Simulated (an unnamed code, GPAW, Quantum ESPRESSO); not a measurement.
# Bands by layer and vacuum level of monolayer T-PbI2, part 4 of 8

Wanted: the bands by layer, the work function or ionisation potential, and valence spectra of monolayer T-PbI2. Spin–orbit coupling is left out of the bands unless a step names it.

unnamed code, Quantum ESPRESSO 7.5 and GPAW 26.7.0; DFT, LDA, plane-wave PAW, default files, scalar-relativistic (the session's first sound run).

So far, gap on the k-mesh (eV): step 2 (the crystal that the slab is cut from) 2.18; step 3 (relaxing the atoms) 2.21; step 4 (bands by layer) 2.21.

## (5) The same cell in Quantum ESPRESSO

This step: DFT, LDA, plane waves, ultrasoft GBRV pseudopotentials, scalar-relativistic (Quantum ESPRESSO 7.5).

The main run's cell is run in Quantum ESPRESSO, with other potentials, to see which digits hang on the program.

scf.in reads:

```
&control
  calculation = 'scf'
  prefix = 'pes'
  outdir = './tmp'
  pseudo_dir = './pp'
  tprnfor = .true.
/
&system
  ibrav = 0
  nat = 3
  ntyp = 2
  ecutwfc = 40.0
  ecutrho = 200.0
  occupations = 'smearing'
  nbnd = 23
  smearing = 'fd'
  degauss = 0.00147
/
&electrons
  conv_thr = 3e-09
  mixing_beta = 0.3
  electron_maxstep = 120
  mixing_mode = 'local-TF'
/
ATOMIC_SPECIES
I 126.9045 i_lda_v1.uspp.F.UPF
Pb 207.2000 pb_lda_v1.uspp.F.UPF
CELL_PARAMETERS angstrom
 4.631695548 0.000000000 0.000000000
 -2.315847774 4.011166007 0.000000000
 0.000000000 0.000000000 18.718766389
ATOMIC_POSITIONS crystal
I 0.000000000 0.000000000 0.592935169
Pb 0.666666667 0.333333333 0.499995757
I 0.333333333 0.666666667 0.407056345
K_POINTS automatic
6 6 1 0 0 0
```

The run is started by

```console
> OMP_NUM_THREADS=1 mpirun -n 8 pw.x -nk 4 -in scf.in > scf.out
```

Output:

```text
Program PWSCF v.7.5 starts

     This program is part of the open-source Quantum ESPRESSO suite
     for quantum simulation of materials; please cite
         "P. Giannozzi et al., J. Phys.:Condens. Matter 21 395502 (2009);
         "P. Giannozzi et al., J. Phys.:Condens. Matter 29 465901 (2017);
         "P. Giannozzi et al., J. Chem. Phys. 152 154105 (2020);
          URL
     in publications or presentations arising from this work. More details at

     Parallel version (MPI & OpenMP), running on       8 processor cores
     Number of MPI processes:                 8
     Threads/MPI process:                     1

     MPI processes distributed on     1 nodes
     69830 MiB available memory on the printing compute node when the environment starts

     Current dimensions of program PWSCF are:
     Max number of different atomic species (ntypx) = 10
     Max number of k-points (npk) =  40000
     Max angular momentum in pseudopotentials (lmaxx) =  4
     Message from routine setup:
     using ibrav=0 with symmetry is DISCOURAGED, use correct ibrav instead

     K-points division:     npool     =       4
     R & G space division:  proc/nbgrp/npool/nimage =       2
     Subspace diagonalization in iterative solution of the eigenvalue problem:
     a serial algorithm will be used

     Parallelization info
     --------------------
     sticks:   dense  smooth     PW     G-vecs:    dense   smooth      PW
     Min         528     423    125                56022    40177    6271
     Max         529     424    128                56025    40192    6274
     Sum        1057     847    253               112047    80369   12545

     Using Slab Decomposition

     bravais-lattice index     =            0
     lattice parameter (alat)  =       8.7526  a.u.
     unit-cell volume          =    2346.8453 (a.u.)^3
     number of atoms/cell      =            3
     number of atomic types    =            2
     number of electrons       =        28.00
     number of Kohn-Sham states=           23
     kinetic-energy cutoff     =      40.0000  Ry
     charge density cutoff     =     200.0000  Ry
     scf convergence threshold =      3.0E-09
     mixing beta               =       0.3000
     number of iterations used =            8  local-TF  mixing
     Exchange-correlation= SLA  PZ   NOGX NOGC
                           (   1   1   0   0   0   0   0)

     celldm(1)=   8.752636  celldm(2)=   0.000000  celldm(3)=   0.000000
     celldm(4)=   0.000000  celldm(5)=   0.000000  celldm(6)=   0.000000

     crystal axes: (cart. coord. in units of alat)
               a(1) = (   1.000000   0.000000   0.000000 )
               a(2) = (  -0.500000   0.866025   0.000000 )
               a(3) = (   0.000000   0.000000   4.041450 )

     reciprocal axes: (cart. coord. in units 2 pi/alat)
               b(1) = (  1.000000  0.577350 -0.000000 )
               b(2) = (  0.000000  1.154701  0.000000 )
               b(3) = (  0.000000 -0.000000  0.247436 )

     PseudoPot. # 1 for I  read from file:
     ./pp/i_lda_v1.uspp.F.UPF
     Pseudo is Ultrasoft + core correction, Zval =  7.0
     Generated by new atomic code, or converted to UPF format
     Using radial grid of  893 points,  6 beta functions with:
                l(1) =   0
                l(2) =   0
                l(3) =   1
                l(4) =   1
                l(5) =   2
                l(6) =   2
     Q(r) pseudized with  8 coefficients,  rinner =    1.500   1.500   1.500
                                                       1.500   1.500

     PseudoPot. # 2 for Pb read from file:
     ./pp/pb_lda_v1.uspp.F.UPF
     Pseudo is Ultrasoft + core correction, Zval = 14.0
     Generated by new atomic code, or converted to UPF format
     Using radial grid of  899 points,  6 beta functions with:
                l(1) =   0
                l(2) =   0
                l(3) =   1
                l(4) =   1
                l(5) =   2
                l(6) =   2
     Q(r) pseudized with  6 coefficients,  rinner =    1.000   1.000   1.000
                                                       1.000   1.000

     atomic species   valence    mass     pseudopotential
     I                 7.00   126.90450     I ( 1.00)
     Pb               14.00   207.20000     Pb( 1.00)

     12 Sym. Ops., with inversion, found ( 6 have fractional translation)

   Cartesian axes

     site n.     atom                  positions (alat units)
         1        I      tau(   1) = (   0.0000000   0.0000000   2.3963179  )
         2        Pb     tau(   2) = (   0.5000000   0.2886751   2.0207079  )
         3        I      tau(   3) = (  -0.0000000   0.5773503   1.6450979  )

     number of k points=     7  Fermi-Dirac smearing, width (Ry)=  0.0015
                       cart. coord. in units 2pi/alat
        k(    1) = (   0.0000000   0.0000000   0.0000000), wk =   0.0555556
        k(    2) = (   0.0000000   0.1924501   0.0000000), wk =   0.3333333
        k(    3) = (   0.0000000   0.3849002   0.0000000), wk =   0.3333333
        k(    4) = (   0.0000000  -0.5773503   0.0000000), wk =   0.1666667
        k(    5) = (   0.1666667   0.2886751   0.0000000), wk =   0.3333333
        k(    6) = (   0.1666667   0.4811252   0.0000000), wk =   0.6666667
        k(    7) = (   0.3333333   0.5773503   0.0000000), wk =   0.1111111

     Dense  grid:   112047 G-vectors     FFT dimensions: (  45,  45, 160)

     Smooth grid:    80369 G-vectors     FFT dimensions: (  36,  36, 144)

     Check: negative core charge=   -0.000004

     Initial potential from superposition of free atoms

     starting charge      27.9980, renormalised to      28.0000

     negative rho (up, down):  1.720E-02 0.000E+00
     Starting wfcs are   17 randomized atomic wfcs +    6 random wfcs

     Self-consistent Calculation

     iteration #  1     ecut=    40.00 Ry     beta= 0.30
     Davidson diagonalization with overlap
     ethr =  1.00E-02,  avg # of iterations =  8.1

     Threshold (ethr) on eigenvalues was too large:
     Diagonalizing with lowered threshold

     Davidson diagonalization with overlap
     ethr =  1.58E-04,  avg # of iterations =  5.7

     negative rho (up, down):  1.654E-02 0.000E+00

     total energy              =    -293.53994144 Ry
     estimated scf accuracy    <       0.04300455 Ry

     iteration #  2     ecut=    40.00 Ry     beta= 0.30
     Davidson diagonalization with overlap
     ethr =  1.54E-04,  avg # of iterations =  1.0

     negative rho (up, down):  1.550E-02 0.000E+00

     total energy              =    -293.52852160 Ry
     estimated scf accuracy    <       0.02677377 Ry

     iteration #  3     ecut=    40.00 Ry     beta= 0.30
     Davidson diagonalization with overlap
     ethr =  9.56E-05,  avg # of iterations =  2.0

     negative rho (up, down):  1.668E-02 0.000E+00

     total energy              =    -293.53240325 Ry
     estimated scf accuracy    <       0.00091153 Ry

     iteration #  4     ecut=    40.00 Ry     beta= 0.30
     Davidson diagonalization with overlap
     ethr =  3.26E-06,  avg # of iterations =  7.0

     negative rho (up, down):  1.768E-02 0.000E+00

     total energy              =    -293.53238724 Ry
     estimated scf accuracy    <       0.00018382 Ry

     iteration #  5     ecut=    40.00 Ry     beta= 0.30
     Davidson diagonalization with overlap
     ethr =  6.57E-07,  avg # of iterations =  7.3

     negative rho (up, down):  1.767E-02 0.000E+00

     total energy              =    -293.53247071 Ry
     estimated scf accuracy    <       0.00003774 Ry

     iteration #  6     ecut=    40.00 Ry     beta= 0.30
     Davidson diagonalization with overlap
     ethr =  1.35E-07,  avg # of iterations =  1.7

     negative rho (up, down):  1.772E-02 0.000E+00

     total energy              =    -293.53247156 Ry
     estimated scf accuracy    <       0.00001816 Ry

     iteration #  7     ecut=    40.00 Ry     beta= 0.30
     Davidson diagonalization with overlap
     ethr =  6.48E-08,  avg # of iterations =  2.1

     negative rho (up, down):  1.722E-02 0.000E+00

     total energy              =    -293.53246749 Ry
     estimated scf accuracy    <       0.00000662 Ry

     iteration #  8     ecut=    40.00 Ry     beta= 0.30
     Davidson diagonalization with overlap
     ethr =  2.37E-08,  avg # of iterations =  3.1

     negative rho (up, down):  1.700E-02 0.000E+00

     total energy              =    -293.53246714 Ry
     estimated scf accuracy    <       0.00000132 Ry

     iteration #  9     ecut=    40.00 Ry     beta= 0.30
     Davidson diagonalization with overlap
     ethr =  4.71E-09,  avg # of iterations =  8.6

     negative rho (up, down):  1.666E-02 0.000E+00

     total energy              =    -293.53246738 Ry
     estimated scf accuracy    <       0.00000115 Ry

     iteration # 10     ecut=    40.00 Ry     beta= 0.30
     Davidson diagonalization with overlap
     ethr =  4.12E-09,  avg # of iterations =  1.9

     negative rho (up, down):  1.664E-02 0.000E+00

     total energy              =    -293.53246749 Ry
     estimated scf accuracy    <       0.00000006 Ry

     iteration # 11     ecut=    40.00 Ry     beta= 0.30
     Davidson diagonalization with overlap
     ethr =  2.00E-10,  avg # of iterations =  3.9

     negative rho (up, down):  1.659E-02 0.000E+00

     total energy              =    -293.53246750 Ry
     estimated scf accuracy    <       0.00000003 Ry

     iteration # 12     ecut=    40.00 Ry     beta= 0.30
     Davidson diagonalization with overlap
     ethr =  1.02E-10,  avg # of iterations =  3.0

     negative rho (up, down):  1.658E-02 0.000E+00

     End of self-consistent calculation

          k = 0.0000 0.0000 0.0000 ( 10061 PWs)   bands (ev):

   -18.7326 -18.7326 -18.7175 -18.7016 -18.7016 -14.9908 -14.3540  -9.5099
    -3.9550  -3.9550  -3.8491  -3.6727  -3.6727  -3.4801  -0.7930   0.3489
     0.3489   2.6705   3.0771   3.4761   4.4213   4.7250   4.7250

          k = 0.0000 0.1925 0.0000 ( 10005 PWs)   bands (ev):

   -18.7449 -18.7310 -18.7145 -18.7023 -18.6989 -14.8716 -14.2936  -9.6813
    -4.7800  -4.3032  -4.1723  -3.8109  -3.5957  -3.0585  -0.2169   0.5261
     0.6578   3.0870   3.1576   3.7249   3.9829   4.6634   4.8192

          k = 0.0000 0.3849 0.0000 ( 10031 PWs)   bands (ev):

   -18.7694 -18.7294 -18.7113 -18.7010 -18.6918 -14.5805 -14.1929 -10.0858
    -5.6130  -4.7393  -4.6139  -3.7419  -3.6382  -3.2895   0.1282   1.1292
     1.4501   2.9671   3.6404   4.0175   4.5926   4.8532   5.3782

          k = 0.0000-0.5774 0.0000 ( 10040 PWs)   bands (ev):

   -18.7815 -18.7292 -18.7114 -18.6987 -18.6877 -14.3694 -14.1871 -10.3200
    -5.9344  -4.9132  -4.6775  -3.7231  -3.6793  -3.5397   0.2262   1.2873
     1.6642   2.7512   4.6304   4.6551   4.9071   5.2413   5.3867

          k = 0.1667 0.2887 0.0000 ( 10023 PWs)   bands (ev):

   -18.7594 -18.7334 -18.7104 -18.7029 -18.6941 -14.6639 -14.2119  -9.9734
    -5.2482  -5.0775  -4.2898  -3.9089  -3.6517  -3.0176   0.3751   0.8089
     1.1611   3.2246   3.6232   3.8169   4.0726   4.5445   5.2073

          k = 0.1667 0.4811 0.0000 ( 10031 PWs)   bands (ev):

   -18.7720 -18.7377 -18.7082 -18.7001 -18.6908 -14.3852 -14.1700 -10.3092
    -5.7457  -5.2657  -4.7779  -3.9085  -3.6616  -3.1376   0.7473   1.1249
     1.5711   3.1748   4.1987   4.4902   4.6298   5.1459   5.3819

          k = 0.3333 0.5774 0.0000 ( 10023 PWs)   bands (ev):

   -18.7573 -18.7573 -18.7042 -18.6966 -18.6966 -14.2190 -14.2190 -10.4237
    -5.5636  -5.5636  -5.2109  -3.7949  -3.7949  -2.9978   1.2350   1.2350
     1.6039   3.9015   4.2972   4.2972   4.7514   5.4202   5.4202

     the Fermi energy is    -2.0678 ev

!    total energy              =    -293.53246750 Ry
     estimated scf accuracy    <          1.5E-09 Ry
     smearing contrib. (-TS)   =       0.00000000 Ry
     internal energy E=F+TS    =    -293.53246750 Ry

     The total energy is F=E-TS. E is the sum of the following terms:
     one-electron contribution =    -542.30702540 Ry
     hartree contribution      =     278.79567959 Ry
     xc contribution           =    -157.94094132 Ry
     ewald contribution        =     127.91981962 Ry

     convergence has been achieved in  12 iterations

     negative rho (up, down):  1.658E-02 0.000E+00

     Forces acting on atoms (cartesian axes, Ry/au):

     atom    1 type  1   force =     0.00000000   -0.00000000    0.00241402
     atom    2 type  2   force =     0.00000000    0.00000000    0.00000000
     atom    3 type  1   force =     0.00000000    0.00000000   -0.00241402

     Total force =     0.003414     Total SCF correction =     0.000048

     XML data file, charge density, pseudopotentials, collected wavefunctions

     Called by init_run:

     Called by electrons:

     Called by c_bands:

     Called by *egterg:

     Called by h_psi:

     General routines

     Parallel routines

=------------------------------------------------------------------------------=
   JOB DONE.
=------------------------------------------------------------------------------=
```

Hardware: 8 MPI ranks of AMD EPYC 7B13 (Zen 3), shared host.

Numbers from this step:

```
free energy       : -3993.7127 eV
Fermi energy      : -2.068 eV
gap on the k-mesh : 2.205 eV
```

## (6) Quantum ESPRESSO: planar potential

pp.x writes the bare plus Hartree potential and average.x takes its planar mean, whose flat part in the vacuum is the vacuum level.

pp.in reads:

```
&inputpp
  prefix = 'pes'
  outdir = './tmp'
  filplot = 'v.dat'
  plot_num = 11
/
```

average.in reads:

```
1
v.dat
1.0
400
3
3.779
```

The run is started by

```console
> OMP_NUM_THREADS=1 pp.x -in pp.in > pp.out
> OMP_NUM_THREADS=1 average.x < average.in > average.out
```

Output:

```text
[banner, memory and clock lines left out]
Program POST-PROC v.7.5 starts

          URL

     ./tmp/pes.save/

     IMPORTANT: XC functional enforced from input :
     Exchange-correlation= PZ
                           (   1   1   0   0   0   0   0)
     Any further DFT definition will be discarded
     Please, verify this is what you really want

     G-vector sticks info

     Check: negative core charge=   -0.000004

     negative rho (up, down):  1.658E-02 0.000E+00

     Calling punch_plot, plot_num =  11
     Writing data to file  v.dat
     Message from routine chdens:
     namelist plot not found or invalid, exiting
```

Hardware: 1 MPI rank.

Numbers from this step:

| Property | Result |
| --- | --- |
| ionisation potential, upper face | 6.574 eV |
| upper vacuum level less the lowest empty level (Kohn–Sham affinity) | 4.369 eV |
| ionisation potential, lower face | 6.574 eV |

From the valence-band maximum. The planar mean, electrostatic potential by z:

z (Å), planar mean, electrostatic potential (eV) and a bar from the least value:
```
        0       6.57 ##############################
        1       6.57 ##############################
        2       6.57 ##############################
        3       6.57 ##############################
        4       6.57 ##############################
        5       6.56 ##############################
        6       6.21 #############################
        7      -0.47 ###############
        8      -5.43 #####
        9      -4.69 ######
       10      -2.13 ############
       11      -7.55 
       12       3.41 #######################
       13       6.42 ##############################
       14       6.57 ##############################
       15       6.57 ##############################
       16       6.57 ##############################
       17       6.57 ##############################
       18       6.57 ##############################
```

(Continued in part 5 of 8.)

[Logs are printed without paths, hosts, clocks, repeated set-up lines and the standing remarks that a program may print on its own settings, such as how far it seeks lower states.]

[Hosts, paths, dates, database ids (printed as entryN), source tags and the programs' standing remarks are cut or masked in the printed files.]

[Maps of the electrostatic potential energy from the unnamed code leave out the sawtooth potential of an applied field or a dipole correction, so their vacuum need not be flat; work functions include it.]
